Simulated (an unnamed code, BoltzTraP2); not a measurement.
# Carriers in SrC2, part 2 of 2

How do electrons and holes move in SrC2? Find the band edges, their curvature and the transport coefficients against doping.

unnamed code; DFT PBEsol, scalar-relativistic, plane waves, PAW.

So far. Step 7 (Effective masses): The refined gap is 1.545 eV, 3 meV under the value on the ground-state mesh, which misses an extremum. Step 8 (Transport from the interpolated bands): The thermal density-of-states mass of electrons, 0.90 mₑ, agrees with 0.89 mₑ from the curvature and the valley count.

## Step 9: BoltzTraP2

BoltzTraP2 reads the same dense bands, as an independent check.

This step: DFT PBEsol, scalar-relativistic, plane waves, PAW; rigid bands, constant relaxation time (BoltzTraP2 26.3.1).

On the command line:

```console
btp2 -vv -n 2 interpolate -m 5 -e -0.1 -E 0.1 boltztrap.boltztrap
btp2 -vv -n 2 integrate interpolation.bt2 250:800:250
```

Run time: 5.3 s. Hardware: 2 threads of AMD EPYC 7R43, shared host; peak memory 0.46 GiB.

Resolved: 1.6 or more steps of the interpolation mesh to the thermal or Fermi wavevector, and some 400 points in the thermal shell; interpolated between the rows of .condtens and .halltens to the stated doping; y agrees with x. Transport, by row:

```csv
T (K),"doping (cm^-3, + holes)",mu - E_VBM (eV),S x (uV/K),S z (uV/K),sigma/tau x (1/(Ω m s)),sigma/tau z (1/(Ω m s)),kappa_e/tau x (W/(m K s)),kappa_e/tau z (W/(m K s)),"R_H xyz, B along z (cm³/C)",resolved by the mesh
250,-1.00e21,1.937,-23.4,-24.7,4.42e19,6.93e19,2.79e14,4.56e14,-0.00435,no
250,-3.00e20,1.723,-52.4,-51.2,1.40e19,2.22e19,8.31e13,1.36e14,-0.0142,no
250,-1.00e20,1.628,-98.3,-96.8,4.74e18,7.92e18,2.63e13,4.29e13,-0.0427,no
250,-3.00e19,1.572,-174.5,-169.9,1.43e18,2.44e18,7.14e12,1.24e13,-0.142,no
250,-1.00e19,1.539,-260.8,-251.8,4.74e17,8.31e17,2.27e12,4.07e12,-0.431,no
250,-1.00e18,1.485,-455.2,-444,4.72e16,8.46e16,2.21e11,3.99e11,-4.33,no
250,1.00e18,0.116,683.5,680,6.80e15,1.69e16,3.02e10,8.98e10,6.35,yes
250,1.00e19,0.0661,485.4,482.3,6.81e16,1.69e17,3.04e11,9.06e11,0.635,yes
250,3.00e19,0.0418,391.3,388.8,2.04e17,5.06e17,9.15e11,2.73e12,0.212,yes
250,1.00e20,0.0134,289.5,289,6.82e17,1.67e18,3.09e12,9.22e12,0.0636,yes
250,3.00e20,-0.0167,199.9,204.4,2.05e18,4.95e18,9.55e12,2.87e13,0.0212,yes
250,1.00e21,-0.0644,112.7,132,6.76e18,1.66e19,3.44e13,1.09e14,0.00637,yes
500,-1.00e21,1.934,-45.6,-45.5,4.49e19,7.16e19,5.29e14,8.46e14,-0.00424,yes
500,-3.00e20,1.715,-94.6,-93.3,1.40e19,2.25e19,1.52e14,2.47e14,-0.014,yes
500,-1.00e20,1.61,-164.2,-160.8,4.74e18,7.78e18,4.74e13,7.75e13,-0.0422,no
500,-3.00e19,1.536,-257,-252.5,1.42e18,2.37e18,1.36e13,2.26e13,-0.141,yes
500,-1.00e19,1.482,-348.3,-343.1,4.75e17,7.97e17,4.47e12,7.46e12,-0.425,yes
500,-1.00e18,1.38,-545.2,-539.5,4.74e16,8.00e16,4.42e11,7.42e11,-4.25,yes
500,1.00e18,0.2794,767.3,807,6.37e15,1.82e16,5.06e10,2.19e11,6.36,yes
500,1.00e19,0.18,569,609,6.37e16,1.82e17,5.08e11,2.20e12,0.636,yes
500,3.00e19,0.1322,474.6,514.8,1.91e17,5.48e17,1.52e12,6.62e12,0.212,yes
500,1.00e20,0.0788,371.5,412.6,6.34e17,1.83e18,5.09e12,2.21e13,0.0636,yes
500,3.00e20,0.0272,278.8,322.1,1.89e18,5.54e18,1.53e13,6.65e13,0.0212,yes
500,1.00e21,-0.0391,182,230.6,6.10e18,1.92e19,5.10e13,2.22e14,0.00632,yes
750,-1.00e21,1.928,-67.3,-66.9,4.48e19,7.14e19,7.62e14,1.21e15,-0.00423,yes
750,-3.00e20,1.701,-131.1,-129.9,1.39e19,2.24e19,2.15e14,3.48e14,-0.014,yes
750,-1.00e20,1.581,-210.2,-207.5,4.69e18,7.64e18,6.81e13,1.11e14,-0.0422,yes
750,-3.00e19,1.485,-307.8,-304.3,1.41e18,2.32e18,1.99e13,3.27e13,-0.141,yes
750,-1.00e19,1.409,-400.6,-396.8,4.71e17,7.75e17,6.58e12,1.08e13,-0.423,yes
750,-1.00e18,1.258,-598.2,-594.2,4.71e16,7.77e16,6.54e11,1.08e12,-4.23,yes
750,1.00e18,0.4626,812.2,864.6,5.62e15,2.02e16,5.63e10,2.76e11,6.45,yes
750,1.00e19,0.3136,613.9,666.3,5.62e16,2.02e17,5.61e11,2.77e12,0.645,yes
750,3.00e19,0.2423,519.3,571.8,1.68e17,6.06e17,1.68e12,8.30e12,0.215,yes
750,1.00e20,0.1633,415.9,468.5,5.60e17,2.02e18,5.60e12,2.76e13,0.0644,yes
750,3.00e20,0.0892,322.2,375,1.66e18,6.12e18,1.67e13,8.26e13,0.0215,yes
750,1.00e21,6.00e-4,221.6,274.4,5.36e18,2.09e19,5.48e13,2.72e14,0.00641,yes
```

## Step 10: Another input tried

In this try the input is made faulty on purpose, to show what that does.

An input tried on the way.

This step: DFT PBEsol, scalar-relativistic, plane waves, PAW (unnamed code).

Contents of input.yaml:

```yaml
crystal:
  lattice:
    - [-2.05715, 2.05715, 3.383]
    - [2.05715, -2.05715, 3.383]
    - [2.05715, 2.05715, -3.383]
  atoms:
    - { symbol: Sr, position: [0.0, 0.0, 0.0] }
    - { symbol: C, position: [0.4068024985, 0.4068024985, 0.0] }
    - { symbol: C, position: [0.5931975015, 0.5931975015, 0.0] }
kpoints:
  mp_grid: { grid: [10, 10, 10] }
hamiltonian:
  xc: pbesol
scf:
  occupations: { method: gaussian, width: 0.02 }
output:
  forces: true
  stress: true
  eigenvalues: true
phonons:
  method: dfpt
  electron_phonon_deformation_potentials: {}
```

On the command line:

```console
dft run input.yaml --threads 2 --pin off --max-ram 5120MiB --backend cpu --events-out ev --progress --plain --runs-dir out
```

Wall time 0.04 s (2 threads); peak memory 0.03 GiB.

The program refused the input before any cycle.

The program's message: “Error: YAML parse error: error: line 22 column 43: missing field `window_half_width`
  --> <input>:22:43
   |
20 | phonons:
21 |   method: dfpt
22 |   electron_phonon_deformation_potentials: {}
   | …”

The fault put into the input: the export lacks its energy window, which has no default.

## Step 11: Results

```json
{
  "gap": "1.545 eV, indirect",
  "valence-band maximum": "Γ–M at 0.76",
  "conduction-band minimum": "X",
  "electron masses (mₑ)": "0.349, 0.366, 1.36",
  "electron valleys": "2",
  "hole masses (mₑ)": "1.32, 3.81, 3.81",
  "hole valleys": "2",
  "Seebeck coefficient at 300 K, n-type 1e19 cm⁻³ (x, y, z)": "-283, -283, -277 µV/K",
  "Seebeck coefficient at 300 K, p-type 1e19 cm⁻³ (x, y, z)": "508, 508, 513 µV/K"
}
```

In words: SrC2 has an indirect gap of 1.54 eV at this level, from Γ–M at 0.76 to X, with conductivity masses of 0.47 mₑ (from the curvature) for electrons and 2.3 mₑ for holes. The conduction valley is strongly anisotropic: its heaviest mass is 3.9 times its lightest. At 1e20 cm⁻³ and 300 K the power factor over τ is larger for holes, by a factor of 1.4; equal relaxation times are assumed, which favours heavy bands. Between 1e17 and 1e18 cm⁻³ the Seebeck coefficient of holes falls by 198 µV/K, the (k/e) ln 10 = 198 µV/K a decade of a non-degenerate gas. Semilocal functionals usually give gaps that are too small, and light masses that are too light along with them. Spin–orbit coupling is left out, which can shift and split bands of the heavier elements. The cell is held at the given size, where this functional leaves a pressure of -1.5 GPa; gaps, masses and elastic constants belong to that cell.

[Launcher and loader lines and one remark on files are left out of these logs.]

[Logs are printed without paths, hosts, clocks, repeated set-up lines and the standing remarks that a program may print on its own settings, such as how far it seeks lower states.]

[Hosts, paths, dates, database ids (printed as entryN), source tags and the programs' standing remarks are cut or masked in the printed files.]
